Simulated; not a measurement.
# Collinear magnetic orders of VO, part 2 of 2

A self-consistent run ends on one state, which hangs on the start. Several orders of VO are therefore started and their energies compared.

Plane-wave spin-polarised DFT; first run at LDA with U = 2.56 eV on V d; each input names its own settings.

So far, largest site moment (μB): step 2 (start 1: ferro ++) 2.30; step 3 (order 2, typed as antiferro +−) 2.20.

In doubt: couplings from runs with rigid moments are approximate, which bears on exchange couplings and what follows from them.

## Step 4: Order 3, typed as antiferro q=(1/2,1/2,1/2) +−+−

Level of this step: LDA with U = 2.56 eV on V d; plane-wave spin-polarised DFT, collinear, default PAW files, self-consistent single point.

Wavevectors q are in fractions of the reciprocal vectors of the first cell as typed.

To compare like with like, the orbital state of the lowest run so far is carried over.

This order needs a doubled cell of 8 atoms.

File input.yaml:

```yaml
crystal:
  lattice:
    - [3.1970830948, 1.8458367854, 9.5745297378]
    - [0.0, 1.8458367854, 9.5745297378]
    - [1.5985415474, -0.9229183926, 9.5745297378]
  atoms:
    - { symbol: V, position: [0.75, 0.5, 0.5], spin: 2.0 }
    - { symbol: V, position: [0.25, 0.5, 0.5], spin: -2.0 }
    - { symbol: V, position: [0.0, 0.0, 0.0], spin: 2.0 }
    - { symbol: V, position: [0.5, 0.0, 0.0], spin: -2.0 }
    - { symbol: O, position: [0.874998335, 0.25000333, 0.25000333] }
    - { symbol: O, position: [0.374998335, 0.25000333, 0.25000333] }
    - { symbol: O, position: [0.625001665, 0.74999667, 0.74999667] }
    - { symbol: O, position: [0.125001665, 0.74999667, 0.74999667] }
magnetization:
  spin_polarized: true
kpoints:
  mp_grid: { grid: [6, 12, 12] }
hamiltonian:
  xc: lda
  hubbard:
    occupation_matrices:
      a0_more:
        matrix:
          - [0.9649, 0.0, 0.0, 0.0, 0.0]
          - [0.0, 0.4548, 0.0, 0.0, 0.3896]
          - [0.0, 0.0, 0.4548, 0.3896, 0.0]
          - [0.0, 0.0, 0.3896, 0.6739, 0.0]
          - [0.0, 0.3896, 0.0, 0.0, 0.6739]
      a0_less:
        matrix:
          - [0.0663, 0.0, 0.0, 0.0, 0.0]
          - [0.0, 0.0956, 0.0, 0.0, -0.0236]
          - [0.0, 0.0, 0.0956, -0.0236, 0.0]
          - [0.0, 0.0, -0.0236, 0.09, 0.0]
          - [0.0, -0.0236, 0.0, 0.0, 0.09]
      a1_more:
        matrix:
          - [0.9649, 0.0, 0.0, 0.0, 0.0]
          - [0.0, 0.4549, 0.0, 0.0, 0.3896]
          - [0.0, 0.0, 0.4549, 0.3896, 0.0]
          - [0.0, 0.0, 0.3896, 0.6738, 0.0]
          - [0.0, 0.3896, 0.0, 0.0, 0.6738]
      a1_less:
        matrix:
          - [0.0663, 0.0, 0.0, 0.0, 0.0]
          - [0.0, 0.0956, 0.0, 0.0, -0.0236]
          - [0.0, 0.0, 0.0956, -0.0236, 0.0]
          - [0.0, 0.0, -0.0236, 0.09, 0.0]
          - [0.0, -0.0236, 0.0, 0.0, 0.09]
    sites:
      - { site: 0, l: d, u_eff: 2.56, starting_ns: [{ spin: up, occupation_matrix: a0_more }, { spin: down, occupation_matrix: a0_less }] }
      - { site: 1, l: d, u_eff: 2.56, starting_ns: [{ spin: up, occupation_matrix: a0_less }, { spin: down, occupation_matrix: a0_more }] }
      - { site: 2, l: d, u_eff: 2.56, starting_ns: [{ spin: up, occupation_matrix: a1_more }, { spin: down, occupation_matrix: a1_less }] }
      - { site: 3, l: d, u_eff: 2.56, starting_ns: [{ spin: up, occupation_matrix: a1_less }, { spin: down, occupation_matrix: a1_more }] }
scf:
  occupations: { method: fermi_dirac, width: 0.02 }
  lower_state_search: "off"
checkpoint:
  write: ground.run
  compress: false
  write_wavefunctions: false
  write_every: 100000
```

Command:

```bash
dft run input.yaml --threads 2 --pin off --max-ram 5120MiB --backend cpu --events-out ev --progress --plain --runs-dir out
```

Numbers of over 12 decimals in the logs are rounded to 6 here.

Log:

```text
[...]
Free energy (F): -13659.163836 eV
[...]
Internal energy: -13659.163836 eV  (E = F + TS)
E sigma→0 (E₀):  -13659.163836 eV
Fermi energy:    14.489568 eV
[...]
--- Specified on-site occupations, and those of the state reported ---
  electrons in the specified blocks: 14.6392 specified, 14.6127 found
[...]
Occupation matrices written to <dir>
[key lines of the parts left out:]
SCF converged after 11 iterations
Magnetization: 0.0000 μB (38.0000 up, 38.0000 down)
```

It took 20 s on 2 threads of Arm Neoverse V2, shared host; peak memory 0.81 GiB; 39 s of CPU time.

Site moment by atom:

| atom | site moment (μB) |
| --- | --- |
| V1 | 2.24 |
| V2 | -2.24 |
| V3 | 2.24 |
| V4 | -2.24 |
| O5 | -0.06 |
| O6 | 0.06 |
| O7 | 0.00 |
| O8 | 0.00 |

The run ends antiferromagnetic, with moments up to 2.24 μB, 94.3 meV an atom below the first run in free energy.

## Step 5: Run 4 (antiferro q=(0,1/2,1/2) +−−+)

A self-consistent run from these starting moments shows which magnetic state they lead to.

To compare like with like, the orbital state of the lowest run so far is carried over.

The cell is doubled to 8 atoms to hold this order.

This run holds the same structure in another cell (a 10.262 → 5.131 Å, b 9.751 → 10.262 Å, α 18.9 → 18.2°, β 18.2 → 32.0°, γ 18.2 → 36.3°).

File input.yaml:

```yaml
crystal:
  lattice:
    - [1.5985415474, 0.9229183927, 4.7872648689]
    - [-3.1970830948, 1.8458367854, 9.5745297378]
    - [-1.5985415474, -0.9229183926, 9.5745297378]
  atoms:
    - { symbol: V, position: [0.5, 0.0, 0.5], spin: 2.0 }
    - { symbol: V, position: [0.5, 0.5, 0.5], spin: -2.0 }
    - { symbol: V, position: [0.0, 0.0, 0.0], spin: -2.0 }
    - { symbol: V, position: [0.0, 0.5, 0.0], spin: 2.0 }
    - { symbol: O, position: [0.25000333, 0.0, 0.25000333] }
    - { symbol: O, position: [0.25000333, 0.5, 0.25000333] }
    - { symbol: O, position: [0.74999667, 0.0, 0.74999667] }
    - { symbol: O, position: [0.74999667, 0.5, 0.74999667] }
magnetization:
  spin_polarized: true
kpoints:
  mp_grid: { grid: [12, 6, 12] }
hamiltonian:
  xc: lda
  hubbard:
    occupation_matrices:
      a0_more:
        matrix:
          - [0.9649, 0.0, 0.0, 0.0, 0.0]
          - [0.0, 0.4548, 0.0, 0.0, 0.3896]
          - [0.0, 0.0, 0.4548, 0.3896, 0.0]
          - [0.0, 0.0, 0.3896, 0.6739, 0.0]
          - [0.0, 0.3896, 0.0, 0.0, 0.6739]
      a0_less:
        matrix:
          - [0.0663, 0.0, 0.0, 0.0, 0.0]
          - [0.0, 0.0956, 0.0, 0.0, -0.0236]
          - [0.0, 0.0, 0.0956, -0.0236, 0.0]
          - [0.0, 0.0, -0.0236, 0.09, 0.0]
          - [0.0, -0.0236, 0.0, 0.0, 0.09]
      a1_more:
        matrix:
          - [0.9649, 0.0, 0.0, 0.0, 0.0]
          - [0.0, 0.4549, 0.0, 0.0, 0.3896]
          - [0.0, 0.0, 0.4549, 0.3896, 0.0]
          - [0.0, 0.0, 0.3896, 0.6738, 0.0]
          - [0.0, 0.3896, 0.0, 0.0, 0.6738]
      a1_less:
        matrix:
          - [0.0663, 0.0, 0.0, 0.0, 0.0]
          - [0.0, 0.0956, 0.0, 0.0, -0.0236]
          - [0.0, 0.0, 0.0956, -0.0236, 0.0]
          - [0.0, 0.0, -0.0236, 0.09, 0.0]
          - [0.0, -0.0236, 0.0, 0.0, 0.09]
    sites:
      - { site: 0, l: d, u_eff: 2.56, starting_ns: [{ spin: up, occupation_matrix: a0_more }, { spin: down, occupation_matrix: a0_less }] }
      - { site: 1, l: d, u_eff: 2.56, starting_ns: [{ spin: up, occupation_matrix: a0_less }, { spin: down, occupation_matrix: a0_more }] }
      - { site: 2, l: d, u_eff: 2.56, starting_ns: [{ spin: up, occupation_matrix: a1_less }, { spin: down, occupation_matrix: a1_more }] }
      - { site: 3, l: d, u_eff: 2.56, starting_ns: [{ spin: up, occupation_matrix: a1_more }, { spin: down, occupation_matrix: a1_less }] }
scf:
  occupations: { method: fermi_dirac, width: 0.02 }
  lower_state_search: "off"
checkpoint:
  write: ground.run
  compress: false
  write_wavefunctions: false
  write_every: 100000
```

Log:

```text
[...]
Crystal: 8 atoms, lattice volume = 84.753 Å³
Basis set: ecut = 420 eV, 1675 PW (Γ), FFT grids on a1, a2−a3, −2a1+a3
Bands: 51, of which v1, the nominal top of the filled ones, is band 38 counted from 1 (37 counted from 0)
Symmetry: 4 space group operations
k-points: 260 of 864
[...]
Starting moments: Σ|m| = 8 μB on 4 of 8 sites
[...]
Free energy (F): -13659.301769 eV
[...]
Internal energy: -13659.301769 eV  (E = F + TS)
E sigma→0 (E₀):  -13659.301769 eV
Fermi energy:    14.611308 eV
[...]
--- Specified on-site occupations, and those of the state reported ---
  electrons in the specified blocks: 14.6392 specified, 14.6097 found
[...]
Occupation matrices written to <dir>
[key lines of the parts left out:]
SCF converged after 11 iterations
Magnetization: 0.0000 μB (38.0000 up, 38.0000 down)
```

Wall time 43 s (2 threads); peak memory 1.7 GiB; 78 s of CPU time.

The run ends antiferromagnetic, with moments up to 2.24 μB, 112 meV an atom below the first run in free energy.

## Step 6: Start 5: antiferro q=(0,0,1/2) +−+−

The shells start from the occupation matrices of the lowest run so far, in the hope that the orders share one orbital state.

This order needs a doubled cell of 8 atoms.

This run holds the same structure in another cell (b 10.262 → 5.131 Å, c 9.751 → 10.262 Å, α 18.2 → 36.3°, β 32.0 → 36.3°).

File input.yaml:

```yaml
crystal:
  lattice:
    - [1.5985415474, 0.9229183927, 4.7872648689]
    - [-1.5985415474, 0.9229183927, 4.7872648689]
    - [0.0, -3.6916735706, 9.5745297378]
  atoms:
    - { symbol: V, position: [0.5, 0.5, 0.25], spin: 2.0 }
    - { symbol: V, position: [0.5, 0.5, 0.75], spin: -2.0 }
    - { symbol: V, position: [0.0, 0.0, 0.0], spin: 2.0 }
    - { symbol: V, position: [0.0, 0.0, 0.5], spin: -2.0 }
    - { symbol: O, position: [0.25000333, 0.25000333, 0.125001665] }
    - { symbol: O, position: [0.25000333, 0.25000333, 0.625001665] }
    - { symbol: O, position: [0.74999667, 0.74999667, 0.374998335] }
    - { symbol: O, position: [0.74999667, 0.74999667, 0.874998335] }
magnetization:
  spin_polarized: true
kpoints:
  mp_grid: { grid: [12, 12, 6] }
hamiltonian:
  xc: lda
  hubbard:
    occupation_matrices:
      a0_more:
        matrix:
          - [0.9649, 0.0, 0.0, 0.0, 0.0]
          - [0.0, 0.4548, 0.0, 0.0, 0.3896]
          - [0.0, 0.0, 0.4548, 0.3896, 0.0]
          - [0.0, 0.0, 0.3896, 0.6739, 0.0]
          - [0.0, 0.3896, 0.0, 0.0, 0.6739]
      a0_less:
        matrix:
          - [0.0663, 0.0, 0.0, 0.0, 0.0]
          - [0.0, 0.0956, 0.0, 0.0, -0.0236]
          - [0.0, 0.0, 0.0956, -0.0236, 0.0]
          - [0.0, 0.0, -0.0236, 0.09, 0.0]
          - [0.0, -0.0236, 0.0, 0.0, 0.09]
      a1_more:
        matrix:
          - [0.9649, 0.0, 0.0, 0.0, 0.0]
          - [0.0, 0.4549, 0.0, 0.0, 0.3896]
          - [0.0, 0.0, 0.4549, 0.3896, 0.0]
          - [0.0, 0.0, 0.3896, 0.6738, 0.0]
          - [0.0, 0.3896, 0.0, 0.0, 0.6738]
      a1_less:
        matrix:
          - [0.0663, 0.0, 0.0, 0.0, 0.0]
          - [0.0, 0.0956, 0.0, 0.0, -0.0236]
          - [0.0, 0.0, 0.0956, -0.0236, 0.0]
          - [0.0, 0.0, -0.0236, 0.09, 0.0]
          - [0.0, -0.0236, 0.0, 0.0, 0.09]
    sites:
      - { site: 0, l: d, u_eff: 2.56, starting_ns: [{ spin: up, occupation_matrix: a0_more }, { spin: down, occupation_matrix: a0_less }] }
      - { site: 1, l: d, u_eff: 2.56, starting_ns: [{ spin: up, occupation_matrix: a0_less }, { spin: down, occupation_matrix: a0_more }] }
      - { site: 2, l: d, u_eff: 2.56, starting_ns: [{ spin: up, occupation_matrix: a1_more }, { spin: down, occupation_matrix: a1_less }] }
      - { site: 3, l: d, u_eff: 2.56, starting_ns: [{ spin: up, occupation_matrix: a1_less }, { spin: down, occupation_matrix: a1_more }] }
scf:
  occupations: { method: fermi_dirac, width: 0.02 }
  lower_state_search: "off"
checkpoint:
  write: ground.run
  compress: false
  write_wavefunctions: false
  write_every: 100000
```

Log:

```text
[...]
Crystal: 8 atoms, lattice volume = 84.753 Å³
Basis set: ecut = 420 eV, 1701 PW (Γ), FFT grids on a1−a2, a2, −a1−a2+a3
Bands: 51, of which v1, the nominal top of the filled ones, is band 38 counted from 1 (37 counted from 0)
Symmetry: 2 space group operations
k-points: 242 of 864 (time reversal used)
[...]
Free energy (F): -13659.442956 eV
[...]
Internal energy: -13659.442956 eV  (E = F + TS)
E sigma→0 (E₀):  -13659.442956 eV
Fermi energy:    14.487407 eV
[...]
--- Specified on-site occupations, and those of the state reported ---
  electrons in the specified blocks: 14.6392 specified, 14.6097 found
[...]
Occupation matrices written to <dir>
[key lines of the parts left out:]
SCF converged after 11 iterations
Magnetization: 0.0000 μB (38.0000 up, 38.0000 down)
```

Elapsed: 54 s, on 2 threads; peak memory 1.5 GiB; 1.7 min of CPU time.

The run ends antiferromagnetic, with moments up to 2.21 μB, 129 meV an atom below the first run in free energy.

## Step 7: Order 6, typed as antiferro q=(0,1/2,1/2) +−+−

To compare like with like, the orbital state of the lowest run so far is carried over.

This order needs a doubled cell of 8 atoms.

input.yaml, the sections that differ from step 6:

```yaml
crystal:
  lattice:
    - [1.5985415474, 0.9229183927, 4.7872648689]
    - [-3.1970830948, 1.8458367854, 9.5745297378]
    - [-1.5985415474, -0.9229183926, 9.5745297378]
  atoms:
    - { symbol: V, position: [0.5, 0.0, 0.5], spin: 2.0 }
    - { symbol: V, position: [0.5, 0.5, 0.5], spin: -2.0 }
    - { symbol: V, position: [0.0, 0.0, 0.0], spin: 2.0 }
    - { symbol: V, position: [0.0, 0.5, 0.0], spin: -2.0 }
    - { symbol: O, position: [0.25000333, 0.0, 0.25000333] }
    - { symbol: O, position: [0.25000333, 0.5, 0.25000333] }
    - { symbol: O, position: [0.74999667, 0.0, 0.74999667] }
    - { symbol: O, position: [0.74999667, 0.5, 0.74999667] }
kpoints:
  mp_grid: { grid: [12, 6, 12] }
# magnetization, hamiltonian, scf, checkpoint: as in step 6
```

Log:

```text
[...]
Crystal: 8 atoms, lattice volume = 84.753 Å³
Basis set: ecut = 420 eV, 1675 PW (Γ), FFT grids on a1, a2−a3, −2a1+a3
Bands: 51, of which v1, the nominal top of the filled ones, is band 38 counted from 1 (37 counted from 0)
Symmetry: 4 space group operations
k-points: 260 of 864
[...]
Starting moments: Σ|m| = 8 μB on 4 of 8 sites
[...]
Free energy (F): -13659.521559 eV
[...]
Internal energy: -13659.521559 eV  (E = F + TS)
E sigma→0 (E₀):  -13659.521559 eV
Fermi energy:    14.465642 eV
[...]
--- Specified on-site occupations, and those of the state reported ---
  electrons in the specified blocks: 14.6392 specified, 14.6021 found
[...]
Occupation matrices written to <dir>
[key lines of the parts left out:]
SCF converged after 11 iterations
Magnetization: 0.0000 μB (38.0000 up, 38.0000 down)
```

It took 42 s on 2 threads; peak memory 1.7 GiB.

The run ends antiferromagnetic, with moments up to 2.20 μB, 139 meV an atom below the first run in free energy.

## Step 8: Start 7: ferro ++

An open shell under U can end in several orbital states, so this order is run again from the occupation matrices of the lowest run so far.

File input.yaml:

```yaml
crystal:
  lattice:
    - [1.5985415474, 0.9229183927, 4.7872648689]
    - [-1.5985415474, 0.9229183927, 4.7872648689]
    - [0.0, -1.8458367853, 4.7872648689]
  atoms:
    - { symbol: V, position: [0.5, 0.5, 0.5], spin: 2.0 }
    - { symbol: V, position: [0.0, 0.0, 0.0], spin: 2.0 }
    - { symbol: O, position: [0.25000333, 0.25000333, 0.25000333] }
    - { symbol: O, position: [0.74999667, 0.74999667, 0.74999667] }
magnetization:
  spin_polarized: true
kpoints:
  mp_grid: { grid: [12, 12, 12] }
hamiltonian:
  xc: lda
  hubbard:
    occupation_matrices:
      a0_more:
        matrix:
          - [0.9649, 0.0, 0.0, 0.0, 0.0]
          - [0.0, 0.4548, 0.0, 0.0, 0.3896]
          - [0.0, 0.0, 0.4548, 0.3896, 0.0]
          - [0.0, 0.0, 0.3896, 0.6739, 0.0]
          - [0.0, 0.3896, 0.0, 0.0, 0.6739]
      a0_less:
        matrix:
          - [0.0663, 0.0, 0.0, 0.0, 0.0]
          - [0.0, 0.0956, 0.0, 0.0, -0.0236]
          - [0.0, 0.0, 0.0956, -0.0236, 0.0]
          - [0.0, 0.0, -0.0236, 0.09, 0.0]
          - [0.0, -0.0236, 0.0, 0.0, 0.09]
      a1_more:
        matrix:
          - [0.9649, 0.0, 0.0, 0.0, 0.0]
          - [0.0, 0.4549, 0.0, 0.0, 0.3896]
          - [0.0, 0.0, 0.4549, 0.3896, 0.0]
          - [0.0, 0.0, 0.3896, 0.6738, 0.0]
          - [0.0, 0.3896, 0.0, 0.0, 0.6738]
      a1_less:
        matrix:
          - [0.0663, 0.0, 0.0, 0.0, 0.0]
          - [0.0, 0.0956, 0.0, 0.0, -0.0236]
          - [0.0, 0.0, 0.0956, -0.0236, 0.0]
          - [0.0, 0.0, -0.0236, 0.09, 0.0]
          - [0.0, -0.0236, 0.0, 0.0, 0.09]
    sites:
      - { site: 0, l: d, u_eff: 2.56, starting_ns: [{ spin: up, occupation_matrix: a0_more }, { spin: down, occupation_matrix: a0_less }] }
      - { site: 1, l: d, u_eff: 2.56, starting_ns: [{ spin: up, occupation_matrix: a1_more }, { spin: down, occupation_matrix: a1_less }] }
scf:
  occupations: { method: fermi_dirac, width: 0.02 }
  lower_state_search: "off"
checkpoint:
  write: ground.run
  compress: false
  write_wavefunctions: false
  write_every: 100000
```

Log:

```text
[...]
Crystal: 4 atoms, lattice volume = 42.377 Å³
Basis set: ecut = 420 eV, 861 PW (Γ), FFT grids on a1−a3, a2−a3, a3
Bands: 26, of which v1, the nominal top of the filled ones, is band 19 counted from 1 (18 counted from 0)
Symmetry: 12 space group operations
k-points: 189 of 1728
[...]
Starting moments: Σ|m| = 4 μB on 2 of 4 sites
[...]
Free energy (F): -6829.204528 eV
[...]
Internal energy: -6829.204527 eV  (E = F + TS)
E sigma→0 (E₀):  -6829.204527 eV
Entropy (-TS):   -0.000001 eV (-0.000 meV/atom)
Fermi energy:    14.246722 eV
[...]
--- Specified on-site occupations, and those of the state reported ---
  electrons in the specified blocks: 7.3196 specified, 7.2845 found
[...]
Occupation matrices written to <dir>
[key lines of the parts left out:]
SCF converged after 14 iterations
Magnetization: 6.0000 μB (22.0000 up, 16.0000 down)
```

Wall time 13 s (2 threads); peak memory 0.6 GiB.

The run ends ferromagnetic, with moments up to 2.30 μB.

It ends on the same state as the earlier run of this order.

## Step 9: Ranking

Lowest of the starts tried; no proof of the ground state. Ranking, by row:

```
                   typed order        final state  order kept  energy over the lowest (meV an atom)  energy (meV a magnetic atom)  largest moment (μB)  net moment (μB a cell)  atoms
                  antiferro +-  antiferromagnetic         yes                                     0                             0                2.204                       0      4
  antiferro q=(0,1/2,1/2) +-+-  antiferromagnetic         yes                                 33.16                         66.33                2.201                       0      8
    antiferro q=(0,0,1/2) +-+-  antiferromagnetic         yes                                 42.99                         85.97                2.211                       0      8
  antiferro q=(0,1/2,1/2) +--+  antiferromagnetic         yes                                 60.64                         121.3                2.235                       0      8
antiferro q=(1/2,1/2,1/2) +-+-  antiferromagnetic         yes                                 77.88                         155.8                2.237                       0      8
                      ferro ++      ferromagnetic         yes                                 172.2                         344.4                  2.3                       6      4
```

## Step 10: Check by the couplings

Couplings from a run on the lowest state (rigid moments), the nearest shells, then any above a tenth of the largest J:

```csv
pair,distance (Å),mean J (meV),range within the shell (meV)
V–V,3.02,-19.7,0
V–V,3.20,-7.70,0
V–V,4.40,-1.90,0
V–V,5.13,0.397,0
V–V,5.44,-0.00485,0
V–V,5.54,0.0372,0
V–V,6.05,0.710,0
V–V,6.39,0.0927,0
```

With E = −Σ J e·e over ordered pairs, summed pair by pair out to 9.75 Å, the orders cost (meV a magnetic atom):

```
                   typed order  self-consistent  from the couplings
                  antiferro +-              0.0                 0.0
  antiferro q=(0,1/2,1/2) +-+-             66.3                45.3
    antiferro q=(0,0,1/2) +-+-             86.0                79.0
  antiferro q=(0,1/2,1/2) +--+            121.3               101.3
antiferro q=(1/2,1/2,1/2) +-+-            155.8               145.1
                      ferro ++            344.5               259.9
```

## Step 11: Outcome

```
lowest state found                : antiferromagnetic (typed antiferro +−)
largest site moment in that state : 2.20 μB
net moment a cell in that state   : 0 μB
next state                        : antiferromagnetic, 66.3 meV a magnetic atom higher
```

What this shows: Of the runs that finished, the antiferromagnetic state from the start «antiferro +−» lies lowest, with moments up to 2.20 μB, 66 meV a magnetic atom below the next, another antiferromagnetic state. The moments on V change by no more than 5 % between the orders, so they keep their size. The couplings rank the orders as the self-consistent runs do; the largest miss is 84.6 meV, on an order at 344 meV.

Caveats: Only 6 distinct collinear end states were compared; further patterns, canted and longer-period orders are not in the ranking. The cell is a computed entry of a database, at its computed volume; whether it is the phase that this substance takes at low temperature was not checked, so the results belong to this structure alone. The program's own search for lower states was off in the run that this rests on.

[Logs and program files are shortened in this print: banners, set-up blocks, solver, clock and traceback lines can be left out without a mark of their own.]

[Logs are printed without paths, hosts, clocks, repeated set-up lines and the standing remarks that a program may print on its own settings, such as how far it seeks lower states.]

[Hosts, paths, dates, database ids (printed as entryN), source tags and the programs' standing remarks are cut or masked in the printed files.]

[Where a cell is said to come from a database of computed structures, the database is the Materials Project.]
